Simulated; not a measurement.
## Preparing BaTiO3 (R3m) as a host crystal

Aim: the runs on the perfect crystal BaTiO3 (R3m) that a defect calculation needs first.

Main program and level: unnamed code; plane-wave PAW DFT, PBEsol; relaxation of the host's cell and atoms; PAW set soft_1, in the first sound run; inputs show where later runs differ.

This is a report of a sequence of runs, with most program output left out.

## Step 1: Starting point

Symmetry: R3m, No. 160, trigonal system. The conventional cell has a = 5.697 Å, b = 5.697 Å, c = 7.007 Å, α = 90.00°, β = 90.00°, γ = 120.00°. Ba has 12 O at 2.79 to 2.92 Å nearest. Nearest to Ti lie 6 O at 1.89 to 2.16 Å. Nearest to O lie 2 Ti at 1.89 to 2.16 Å and 4 Ba at 2.79 to 2.92 Å. Farther neighbours and most contacts between anions are not listed.

## Step 2: Host cell relaxation

Lattice and positions are set free, within the symmetry that the program keeps.

cell/input.yaml

```yaml
crystal:
  lattice:
    - [2.8482561, 1.6444414, 2.3355603]
    - [-2.8482561, 1.6444414, 2.3355603]
    - [0.0, -3.2888829, 2.3355603]
  atoms:
    - { symbol: Ba, position: [0.00014604, 0.00014604, 0.00014604] }
    - { symbol: Ti, position: [0.51333771, 0.51333771, 0.51333771] }
    - { symbol: O, position: [0.48895031, 0.97971663, 0.48895031] }
    - { symbol: O, position: [0.48895031, 0.48895031, 0.97971663] }
    - { symbol: O, position: [0.97971663, 0.48895031, 0.48895031] }
basis:
  ecutwfc: 420
  xc_grid: 2
hamiltonian:
  xc: pbesol
  pseudopotentials: { kind: paw, paw: { folder: soft_1 }, xc_functional: pbe }
kpoints:
  mp_grid: { grid: [7, 7, 7] }
scf:
  occupations: { method: fixed }
  max_iter: 100
relax:
  f_tol: 0.005
  max_steps: 60
  cell: {}
output:
  forces: true
  stress: true
checkpoint:
  write: "../cell.run"
  compress: false
  write_wavefunctions: false
  write_every: 100000
```

Launch:

```console
dft run input.yaml --threads 4 --pin off --max-ram 17899MiB --backend cpu --events-out ev --progress --plain --runs-dir out
```

Wall time 20 s (4 threads of Arm Neoverse V1, shared host); peak memory 0.46 GiB.

Relaxation path:

| step | energy less that of the first step (eV) | largest force component (eV/Å) | pressure (GPa) | volume (Å³) |
| --- | --- | --- | --- | --- |
| 1 | 0.0000 | 0.1872 | -4.58 | 65.64 |
| 2 | -0.0316 | 0.1233 | 0.81 | 63.40 |
| 3 | -0.0328 | 0.0959 | -0.03 | 63.73 |
| 4 | -0.0329 | 0.0412 | -0.06 | 63.74 |
| 5 | -0.0332 | 0.0579 | 0.00 | 63.70 |
| 6 | -0.0340 | 0.0424 | -0.03 | 63.48 |
| 7 | -0.0341 | 0.0008 | 0.00 | 63.55 |
| 8 | -0.0294 | 0.0003 | -0.11 | 63.55 |
| 9 | -0.0297 | 0.0045 | 0.06 | 63.47 |
| 10 | -0.0296 | 0.0002 | 0.00 | 63.49 |
| 11* | -0.0295 | 0.0002 | 0.00 | 63.49 |

Relaxation steps marked * repeat the geometry before them on a plane-wave basis chosen anew for their cell, so energy and pressure can jump there. The log counts 2 steps on a newly chosen plane-wave basis, not all of them marked here; energy and pressure can jump at such steps.

The run keeps the 6 symmetry operations that it works with, so distortions that break them were not tested.

| conventional cell, symmetrised | before | after | change |
| --- | --- | --- | --- |
| a (Å) | 5.697 | 5.635 | -1.1 % |
| b (Å) | 5.697 | 5.635 | -1.1 % |
| c (Å) | 7.007 | 6.926 | -1.2 % |
| volume (Å³/atom) | 13.13 | 12.70 | -3.3 % |

The atoms that moved most (Å, as changes of fractional coordinates times the final cell):

| atom | dx | dy | dz | length |
| --- | --- | --- | --- | --- |
| Ti2 | 0.000 | 0.000 | -0.013 | 0.013 |
| O4 | 0.000 | -0.010 | 0.004 | 0.010 |
| O5 | 0.008 | 0.005 | 0.004 | 0.010 |
| O3 | -0.008 | 0.005 | 0.004 | 0.010 |

Final coordinates:

```xyz
5
Lattice="2.8176 1.6267 2.3086 -2.8176 1.6267 2.3086 0.0000 -3.2535 2.3086" Properties=species:S:1:pos:R:3 pbc="T T T"
Ba    0.0000    0.0000    0.0031
Ti    0.0000    0.0000    3.5422
O    -1.3912    0.8032    4.5230
O     0.0000   -1.6064    4.5230
O     1.3912    0.8032    4.5230
```

Numbers from this step:

* pressure: -0.001638 GPa

The relaxation ends with a largest force component of 1.5e-4 eV/Å and a pressure of 0.00 GPa.

## Step 3: Defect free supercell relaxed in its symmetry

This cell, the one that will hold the defects, is built from the relaxed host. Its coarser k-points can move the atoms a little, so it is relaxed from the symmetric sites, as the reference for the test of stability.

This step: plane-wave PAW DFT, PBEsol; relaxation of the defect-free supercell in its symmetry; PAW set soft_1.

System of this step: BaTiO3 (R3m). It takes space group R3m (No. 160, trigonal). The conventional cell has a = 5.635 Å, b = 5.635 Å, c = 6.926 Å, α = 90.00°, β = 90.00°, γ = 120.00°. Nearest to Ba lie 12 O at 2.76 to 2.89 Å. Nearest to Ti lie 6 O at 1.88 to 2.12 Å. Nearest to O lie 2 Ti at 1.88 to 2.12 Å and 4 Ba at 2.76 to 2.89 Å. Farther neighbours and most contacts between anions are not listed.

pristine.symmetric/input.yaml

```yaml
crystal:
  lattice:
    - [5.6352018063, 3.2534852469, 4.6171863053]
    - [-5.6352018063, 3.2534852469, 4.6171863053]
    - [0.0, -6.5069705926, 4.6171862357]
  atoms:
    - { symbol: Ba, position: [0.0002253305, 0.0002253305, 0.0002253305] }
    - { symbol: Ti, position: [0.255726656, 0.255726656, 0.255726656] }
    - { symbol: O, position: [0.2442421331, 0.4911142474, 0.2442421331] }
    - { symbol: O, position: [0.2442421331, 0.2442421331, 0.4911142474] }
    - { symbol: O, position: [0.4911142474, 0.2442421331, 0.2442421331] }
    - { symbol: Ba, position: [0.0002253305, 0.0002253305, 0.5002253305] }
    - { symbol: Ti, position: [0.255726656, 0.255726656, 0.755726656] }
    - { symbol: O, position: [0.2442421331, 0.4911142474, 0.7442421331] }
[... 28 atom lines left out ...]
    - { symbol: Ti, position: [0.755726656, 0.755726656, 0.755726656] }
    - { symbol: O, position: [0.7442421331, 0.9911142474, 0.7442421331] }
    - { symbol: O, position: [0.7442421331, 0.7442421331, 0.9911142474] }
    - { symbol: O, position: [0.9911142474, 0.7442421331, 0.7442421331] }
basis:
  ecutwfc: 420
  xc_grid: 2
hamiltonian:
  xc: pbesol
  pseudopotentials: { kind: paw, paw: { folder: soft_1 }, xc_functional: pbe }
kpoints:
  mp_grid: { grid: [1, 1, 1] }
scf:
  occupations: { method: fermi_dirac, width: 0.01 }
  max_iter: 100
  lower_state_search: "off"
output:
  forces: true
relax:
  f_tol: 0.015
  max_steps: 60
  escape_saddle: false
checkpoint:
  write: "../pristine.symmetric.run"
  compress: false
  write_wavefunctions: false
  write_every: 100000
```

Run time: 16 s. Hardware: 4 threads; peak memory 0.66 GiB; 56 s of CPU time.

The steps of the relaxation:

| step | energy less that of the first step (eV) | largest force component (eV/Å) |
| --- | --- | --- |
| 1 | 0.0000 | 2.2981 |
| 2 | -1.0405 | 1.4024 |
| 3 | 0.4790 | 2.6896 |
| 4 | -1.7147 | 0.2479 |
| 5 | -1.6815 | 0.3768 |
| 6 | -1.7590 | 0.0213 |
| 7 | -1.7590 | 0.0429 |
| 8 | -1.7593 | 0.0048 |

Relaxation steps 3, 5, 7 were tried and not accepted.

Forces are held to the 48 operations that the run works with; a distortion that breaks them can't arise in this run.

The atoms that moved most (Å):

| atom | dx | dy | dz | length |
| --- | --- | --- | --- | --- |
| Ti27 | 0.000 | 0.000 | 0.108 | 0.108 |
| Ti17 | 0.000 | 0.000 | 0.108 | 0.108 |
| Ti37 | 0.000 | 0.000 | 0.108 | 0.108 |
| Ti12 | 0.000 | 0.000 | 0.108 | 0.108 |
| Ti22 | 0.000 | 0.000 | 0.108 | 0.108 |
| Ti2 | 0.000 | 0.000 | 0.108 | 0.108 |
| Ti32 | 0.000 | 0.000 | 0.108 | 0.108 |
| Ti7 | 0.000 | 0.000 | 0.108 | 0.108 |

Final coordinates:

```xyz
40
Lattice="5.6352 3.2535 4.6172 -5.6352 3.2535 4.6172 0.0000 -6.5070 4.6172" Properties=species:S:1:pos:R:3 pbc="T T T"
Ba    0.0000    0.0000    0.0625
Ti    0.0000    0.0000    3.6503
O    -1.4080    0.8129    4.4672
O     0.0000   -1.6259    4.4672
O     1.4080    0.8129    4.4672
Ba    0.0000   -3.2535    2.3711
Ti    0.0000   -3.2535    5.9589
O    -1.4080   -2.4406    6.7757
O     0.0000   -4.8793    6.7757
O     1.4080   -2.4406    6.7757
Ba   -2.8176    1.6267    2.3711
Ti   -2.8176    1.6267    5.9589
O    -4.2256    2.4397    6.7757
O    -2.8176    0.0009    6.7757
O    -1.4096    2.4397    6.7757
Ba   -2.8176   -1.6267    4.6797
Ti   -2.8176   -1.6267    8.2675
O    -4.2256   -0.8138    9.0843
O    -2.8176   -3.2526    9.0843
O    -1.4096   -0.8138    9.0843
Ba    2.8176    1.6267    2.3711
Ti    2.8176    1.6267    5.9589
O     1.4096    2.4397    6.7757
O     2.8176    0.0009    6.7757
O     4.2256    2.4397    6.7757
Ba    2.8176   -1.6267    4.6797
Ti    2.8176   -1.6267    8.2675
O     1.4096   -0.8138    9.0843
O     2.8176   -3.2526    9.0843
O     4.2256   -0.8138    9.0843
Ba    0.0000    3.2535    4.6797
Ti    0.0000    3.2535    8.2675
O    -1.4080    4.0664    9.0843
O     0.0000    1.6276    9.0843
O     1.4080    4.0664    9.0843
Ba    0.0000    0.0000    6.9883
Ti    0.0000    0.0000   10.5761
O    -1.4080    0.8129   11.3929
O     0.0000   -1.6259   11.3929
O     1.4080    0.8129   11.3929
```

The relaxation ends 44 meV an atom lower, with a largest force component of 0.0048 eV/Å.

## Step 4: Defect free supercell relaxed from displaced atoms

This step: plane-wave PAW DFT, PBEsol; relaxation of the defect-free supercell from random displacements, a test of the host's stability; PAW set soft_1.

pristine.rattled/input.yaml, as its differences from pristine.symmetric/input.yaml of step 3:

```diff
@@ -62,6 +62,6 @@
   f_tol: 0.015
-  max_steps: 60
-  escape_saddle: false
+  max_steps: 120
+  random_displacement: { amplitude: 0.06, seed: 5873 }
 checkpoint:
-  write: "../pristine.symmetric.run"
+  write: "../pristine.rattled.run"
   compress: false
```

The job ended after 15 s (4 threads; peak memory 0.66 GiB).

Step by step:

| step | energy less that of the first step (eV) | largest force component (eV/Å) |
| --- | --- | --- |
| 1 | 0.0000 | 3.1717 |
| 2 | -1.2381 | 2.0434 |
| 3 | -1.7107 | 0.8898 |
| 4 | -2.4383 | 0.1719 |
| 5 | -2.4498 | 0.0601 |
| 6 | -2.4516 | 0.0038 |
| 7 | -2.4516 | 0.0038 |

The atoms that moved most (Å, from the sites as typed, ahead of the random displacement, the mean shift of all atoms taken out):

| atom | dx | dy | dz | length |
| --- | --- | --- | --- | --- |
| Ti22 | 0.000 | 0.000 | 0.108 | 0.108 |
| Ti37 | 0.000 | 0.000 | 0.108 | 0.108 |
| Ti7 | 0.000 | 0.000 | 0.108 | 0.108 |
| Ti2 | 0.000 | 0.000 | 0.108 | 0.108 |
| Ti32 | 0.000 | 0.000 | 0.108 | 0.108 |
| Ti27 | 0.000 | 0.000 | 0.108 | 0.108 |
| Ti17 | 0.000 | 0.000 | 0.108 | 0.108 |
| Ti12 | 0.000 | 0.000 | 0.108 | 0.108 |

The relaxed structure:

```xyz
40
Lattice="5.6352 3.2535 4.6172 -5.6352 3.2535 4.6172 0.0000 -6.5070 4.6172" Properties=species:S:1:pos:R:3 pbc="T T T"
Ba    0.0003   -0.0085    0.0572
Ti    0.0000   -0.0089    3.6456
O    -1.4073    0.8040    4.4632
O     0.0004   -1.6347    4.4629
O     1.4085    0.8036    4.4626
Ba    0.0005   -3.2623    2.3659
Ti   -0.0001   -3.2619    5.9542
O    -1.4084   -2.4494    6.7711
O     0.0000   -4.8876    6.7717
O     1.4075   -2.4487    6.7718
Ba   -2.8175    1.6179    2.3656
Ti   -2.8173    1.6182    5.9538
O    -4.2256    2.4305    6.7707
O    -2.8176   -0.0075    6.7713
O    -1.4098    2.4309    6.7718
Ba   -2.8176   -1.6352    4.6744
Ti   -2.8170   -1.6356    8.2626
O    -4.2250   -0.8230    9.0804
O    -2.8171   -3.2614    9.0796
O    -1.4092   -0.8230    9.0797
Ba    2.8176    1.6181    2.3660
Ti    2.8180    1.6181    5.9545
O     1.4098    2.4307    6.7710
O     2.8178   -0.0077    6.7714
O     4.2257    2.4309    6.7722
Ba    2.8180   -1.6354    4.6743
Ti    2.8177   -1.6352    8.2627
O     1.4097   -0.8225    9.0802
O     2.8179   -3.2606    9.0806
O     4.2257   -0.8222    9.0797
Ba    0.0004    3.2446    4.6744
Ti    0.0000    3.2450    8.2628
O    -1.4070    4.0584    9.0809
O    -0.0003    1.6194    9.0802
O     1.4087    4.0572    9.0792
Ba    0.0003   -0.0083    6.9830
Ti    0.0001   -0.0091   10.5714
O    -1.4081    0.8036   11.3885
O    -0.0004   -1.6348   11.3887
O     1.4076    0.8038   11.3886
```

The relaxation ends 61 meV an atom lower than the displaced start, with a largest force component of 0.0038 eV/Å.

## Step 5: Host on a dense mesh

This step: plane-wave PAW DFT, PBEsol; single point of the defect-free host, a test of the k-point sampling; PAW set soft_1.

System of this step: BaTiO3 (R3m). The structure is trigonal, space group R3m (No. 160). The conventional cell has a = 5.635 Å, b = 5.635 Å, c = 6.926 Å, α = 90.00°, β = 90.00°, γ = 120.00°. Nearest to Ba lie 12 O at 2.76 to 2.89 Å. Nearest to Ti lie 6 O at 1.88 to 2.12 Å. Nearest to O lie 2 Ti at 1.88 to 2.12 Å and 4 Ba at 2.76 to 2.89 Å. Farther neighbours and most contacts between anions are not listed.

dense/input.yaml

```yaml
crystal:
  lattice:
    - [2.8176009032, 1.6267426234, 2.3085931527]
    - [-2.8176009032, 1.6267426234, 2.3085931527]
    - [0.0, -3.2534852963, 2.3085931178]
  atoms:
    - { symbol: Ba, position: [0.000450661, 0.000450661, 0.000450661] }
    - { symbol: Ti, position: [0.5114533119, 0.5114533119, 0.5114533119] }
    - { symbol: O, position: [0.4884842662, 0.9822284947, 0.4884842662] }
    - { symbol: O, position: [0.4884842662, 0.4884842662, 0.9822284947] }
    - { symbol: O, position: [0.9822284947, 0.4884842662, 0.4884842662] }
basis:
  ecutwfc: 420
  xc_grid: 2
hamiltonian:
  xc: pbesol
  pseudopotentials: { kind: paw, paw: { folder: soft_1 }, xc_functional: pbe }
kpoints:
  mp_grid: { grid: [7, 7, 7] }
scf:
  occupations: { method: fermi_dirac, width: 0.01 }
  max_iter: 100
  lower_state_search: "off"
checkpoint:
  write: "../dense.run"
  compress: false
  write_wavefunctions: false
  write_every: 100000
```

Run time: 2.7 s. Hardware: 4 threads; peak memory 0.42 GiB; 8.4 s of CPU time.

## Step 6: Defect free supercell at the zone centre

The supercell is run at the zone centre, to see how far that sampling misses the dense mesh.

System of this step: BaTiO3 (R3m). Symmetry: R3m, No. 160, trigonal system. Conventional cell: a = 5.635 Å, b = 5.635 Å, c = 6.926 Å, α = 90.00°, β = 90.00°, γ = 120.00°. Nearest to Ba lie 12 O at 2.76 to 2.89 Å. Ti has 6 O at 1.88 to 2.12 Å nearest. O has 2 Ti at 1.88 to 2.12 Å and 4 Ba at 2.76 to 2.89 Å nearest. Farther neighbours and most contacts between anions are not listed.

pristine.sampling_gamma/input.yaml, as its differences from pristine.rattled/input.yaml of step 4:

```diff
@@ -58,10 +58,4 @@
   lower_state_search: "off"
-output:
-  forces: true
-relax:
-  f_tol: 0.015
-  max_steps: 120
-  random_displacement: { amplitude: 0.06, seed: 5873 }
 checkpoint:
-  write: "../pristine.rattled.run"
+  write: "../pristine.sampling_gamma.run"
   compress: false
```

The job ended after 2.2 s (4 threads; peak memory 0.65 GiB).

## Step 7: Defect free supercell at the quarter point

The supercell is run at one point off the zone centre, to see how far that sampling misses the dense mesh.

pristine.sampling_quarter/input.yaml, as its differences from pristine.sampling_gamma/input.yaml of step 6:

```diff
@@ -53,3 +53,3 @@
 kpoints:
-  mp_grid: { grid: [1, 1, 1] }
+  mp_grid: { grid: [1, 1, 1], shift: [0.25, 0.25, 0.25] }
 scf:
@@ -59,3 +59,3 @@
 checkpoint:
-  write: "../pristine.sampling_gamma.run"
+  write: "../pristine.sampling_quarter.run"
   compress: false
```

It took 4 s on 4 threads; peak memory 0.86 GiB.

## Step 8: What came out

```yaml
primitive_cell_vectors_lengths: 3.989, 3.989, 3.989 Å
supercell_relaxed_in_its_symmetry_less_the_displaced_and_relaxed_one: 0.000 eV
energy_an_atom_at_the_zone_centre_alone_less_that_on_the_dense_mesh: 0.099 eV
energy_an_atom_at_one_point_at_less_that_on_the_dense_mesh: -0.004 eV
```

**Reading.** Step 2: From the first step to the last the energy fell by 0.029 eV, across changes of basis, and the largest move was 0.013 Å (Ti2). Step 3: First to last step the energy falls by 1.759 eV; the largest move, 0.11 Å, is that of Ti17 and 7 other atoms alike. Step 4: The energy fell by 2.452 eV from the randomly displaced start; against the sites as typed, Ti22 ends farthest off, by 0.11 Å, once the mean shift is taken out. The displaced cell ends within 0.01 eV of the symmetric one relaxed in its symmetry, so no lower structure shows in this supercell. All at zero temperature.

[Logs are printed without paths, hosts, clocks, repeated set-up lines and the standing remarks that a program may print on its own settings, such as how far it seeks lower states.]

[Hosts, paths, dates, database ids (printed as entryN), source tags and the programs' standing remarks are cut or masked in the printed files.]

[Runs of the host that timed out are not shown.]

[For some hosts the program warned that the k-mesh of the response run may be too coarse for force constants and the static dielectric constant; such warnings are not always shown.]
